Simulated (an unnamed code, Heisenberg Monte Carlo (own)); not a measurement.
## From J_ij to an ordering temperature, by hand: hypothetical LuNiN2

Task: from a short table of exchange couplings for hypothetical LuNiN2, derive the molecular field and what follows from it.

Method: PBE with U = 6 eV on Ni d; plane-wave spin-polarised DFT, collinear, default PAW files, exchange couplings from one run's states, in the unnamed code.

In doubt: couplings from runs with rigid moments are approximate, which bears on exchange couplings and what follows from them.

### Step 1. The structure

The structure is orthorhombic, space group Amm2 (No. 38). Conventional cell: a = 3.484 Å, b = 4.147 Å, c = 6.707 Å, α = 90.00°, β = 90.00°, γ = 90.00°. Nearest to Lu lie 4 N at 2.38 Å. Nearest to Ni lie 4 N at 1.98 to 2.03 Å. Nearest to N lie 1 N at 1.47 Å and 2 Ni at 1.98 to 2.03 Å and 2 Lu at 2.38 Å. Relaxed from a cell built as: invented: LuFeC2 (Amm2) with N for C, Ni for Fe. Farther neighbours and most contacts between anions are not listed.

### Step 2. The couplings

input.yaml

```yaml
crystal:
  lattice:
    - [6.96871956, 0.0, 0.0]
    - [0.0, 2.07328764, 3.35341646]
    - [0.0, -2.07328764, 3.35341646]
  atoms:
    - { symbol: Lu, position: [0.0, 0.04012239, 0.04012239] }
    - { symbol: Lu, position: [0.5, 0.04012239, 0.04012239] }
    - { symbol: Ni, position: [0.25, 0.39386275, 0.39386275], spin: 0.8 }
    - { symbol: Ni, position: [0.75, 0.39386275, 0.39386275], spin: -0.8 }
    - { symbol: "N", position: [0.25, 0.85254586, 0.49846883] }
    - { symbol: "N", position: [0.75, 0.85254586, 0.49846883] }
    - { symbol: "N", position: [0.25, 0.49846883, 0.85254586] }
    - { symbol: "N", position: [0.75, 0.49846883, 0.85254586] }
magnetization:
  spin_polarized: true
kpoints:
  mp_grid: { grid: [5, 10, 10] }
  band_path:
    path:
      - [0.0, 0.0, 0.0]
      - [0.0, 0.5, 0.5]
      - [0.0, 0.6544382394, 0.3455617606]
      - [0.0, 0.3455617606, -0.3455617606]
      - [0.0, 0.0, 0.0]
      - [0.5, 0.0, 0.0]
      - [0.5, 0.3455617606, -0.3455617606]
    npoints: 11
hamiltonian:
  xc: pbe
  hubbard:
    sites: [{ species: Ni, l: d, u_eff: 6.0, starting_ns: occupation_matrices }]
scf:
  occupations: { method: fermi_dirac, width: 0.1 }
  lower_state_search: "off"
output:
  write_bands: true
  eigenstates:
    nscf_kmesh: { grid: [5, 10, 10] }
    top_band: c106
    exchange_couplings: { magnetic: [{ species: Ni }], moments: rigid }
checkpoint:
  read: ground.run
```

On the command line:

```bash
$ dft run input.yaml --threads 2 --pin off --max-ram 5120MiB --backend cpu --events-out ev --progress --plain --runs-dir out
```

Numbers of over 12 decimals in the logs are rounded to 6 here.

What it wrote:

```text
[...]
k-point 1 ↑: bands = [... 49 lower, 13.2200, 13.4395, 14.1970, 14.7453, 15.8666, 17.0457, 17.5024, 17.7427, ... 8 higher]
  k-point 2 ↑: bands = [... 49 lower, 13.1059, 13.7957, 13.8655, 14.9503, 16.2888, 17.1737, 17.5958, 18.0033, ... 8 higher]
  k-point 92 ↓: bands = [... 49 lower, 13.2179, 15.1362, 15.1986, 15.9789, 16.6545, 17.1503, 19.1440, 19.3591, ... 8 higher]
Occupation matrices written to <dir>
[key lines of the parts left out:]
SCF converged after 18 iterations
Magnetization: 0.0000 μB (53.0000 up, 53.0000 down)
Free energy (F): -42677.240068 eV
Fermi energy:    16.007573 eV
```

Run time: 9.4 min. Hardware: 2 threads of Arm Neoverse V1, shared host; peak memory 2.2 GiB; 19 min of CPU time.

This run about the antiferromagnetic state, at rigid moments, gave the couplings below. The convention is E = −Σ J_ij e_i·e_j over ordered pairs of unit vectors, so every pair counts twice and J > 0 favours parallel moments. The Ni atoms that carry the moments see the same couplings, so one of them stands for all; s is +1 for neighbours whose moment is parallel in this state and −1 for opposed ones.

```tsv
distance (Å)	neighbours z	s	J (meV)
3.48	2	-1	-1.44
3.94	4	+1	8.36
4.15	2	+1	2.05
5.26	8	-1	0.222
5.42	4	-1	-0.0794
6.71	2	+1	0.546
6.97	2	+1	0.0109
7.07	4	+1	0.0739
7.56	4	-1	-0.0626
7.88	8	-1	0.0681
7.89	4	+1	-0.857
```

Shells beyond 7.89 Å are left out: from this cut on the running sum stays, over the next shells, within 2.5 % of the sum out to 11.4 Å, so closeness to the program's value is partly built in; the exercise shows the formula.

### Step 3. The molecular field

In mean field each spin sees h = 2 J₀ m along its own direction, with J₀ = Σ z s J (the 2 comes from counting each pair twice). For classical unit spins m = coth x − 1/x with x = h/k_BT, which is x/3 for small x, so order sets in at k_BT = 2 J₀/3.

| distance (Å) | z × s × J | term (meV) | running J₀ (meV) | 2 J₀/3k_B (K) |
| --- | --- | --- | --- | --- |
| 3.48 | 2 × (-1) × (-1.44) | 2.88 | 2.88 | 22.3 |
| 3.94 | 4 × (+1) × (8.36) | 33.4 | 36.3 | 281 |
| 4.15 | 2 × (+1) × (2.05) | 4.1 | 40.4 | 313 |
| 5.26 | 8 × (-1) × (0.222) | -1.78 | 38.6 | 299 |
| 5.42 | 4 × (-1) × (-0.0794) | 0.318 | 39.0 | 301 |
| 6.71 | 2 × (+1) × (0.546) | 1.09 | 40.1 | 310 |
| 6.97 | 2 × (+1) × (0.0109) | 0.0218 | 40.1 | 310 |
| 7.07 | 4 × (+1) × (0.0739) | 0.296 | 40.4 | 312 |
| 7.56 | 4 × (-1) × (-0.0626) | 0.250 | 40.6 | 314 |
| 7.88 | 8 × (-1) × (0.0681) | -0.545 | 40.1 | 310 |
| 7.89 | 4 × (+1) × (-0.857) | -3.43 | 36.6 | 284 |

With k_B = 0.08617 meV/K: T = 2 × 36.65 / (3 × 0.08617) = 284 K. The program, summing all shells, gives 288 K.

### Step 4. A check against total energies

The energy of a collinear order is −Σ z s J a spin, with the signs s of that order. Summed by program over every pair out to 11.4 Å, against the free energies of self-consistent runs at a smearing of 0.1 eV (meV a magnetic atom, above «antiferro q=(1/2,0,0) +−»; q in fractions of the reciprocal vectors of the smallest cell):

| typed order | from the couplings | self-consistent | largest moment (μB) |
| --- | --- | --- | --- |
| ferro + | 2.61 | 2.69 | 0.79 |
| antiferro q=(1/2,0,1/2) +− | 44.0 | 53.2 | 0.77 |
| antiferro q=(1/2,1/2,1/2) +− | 63.3 | 56.7 | 0.75 |

### Step 5. What came out

```yaml
j0_from_the_table: 36.6 meV
mean_field_temperature_by_hand: 284 K
mean_field_temperature_of_the_program: 288 K
```

What this shows: The table gives J₀ = 36.6 meV and a mean-field temperature of 284 K, 1.7 % from the program's value. Summed by distance, the neighbours at 3.94 Å support the order most, with 33.4 meV. The negative terms, 3 of 11, work against the order and lower J₀ by 5.75 meV together. The couplings miss the energies of the other orders by up to 17 %; leaving out the last 1 Å of pairs moves the sums by up to 0.695 meV. Fluctuations lower the estimate: 145 K by Tyablikov, 176 K by Monte Carlo (own code), smoothed heat-capacity peak and 187 K by its susceptibility peak, against 288 K in mean field.

What this leaves open: In sibling runs with other settings (the functional; 1 of 1 at rigid moments) this order has 247 K in mean field. This exercise is set only for crystals whose listed pairs give the program's mean-field value within 4 %, so that agreement is no test of the method. Temperatures are for classical spins of fixed length. Couplings at rigid moments can miss size and sign. The program's own search for lower states was off in the run that this rests on. The compound is invented; its stability against other structures was not tested.

[Logs and program files are shortened in this print: banners, set-up blocks, solver, clock and traceback lines can be left out without a mark of their own.]

[Logs are printed without paths, hosts, clocks, repeated set-up lines and the standing remarks that a program may print on its own settings, such as how far it seeks lower states.]

[Hosts, paths, dates, database ids (printed as entryN), source tags and the programs' standing remarks are cut or masked in the printed files.]

[Where a cell is said to come from a database of computed structures, the database is the Materials Project.]
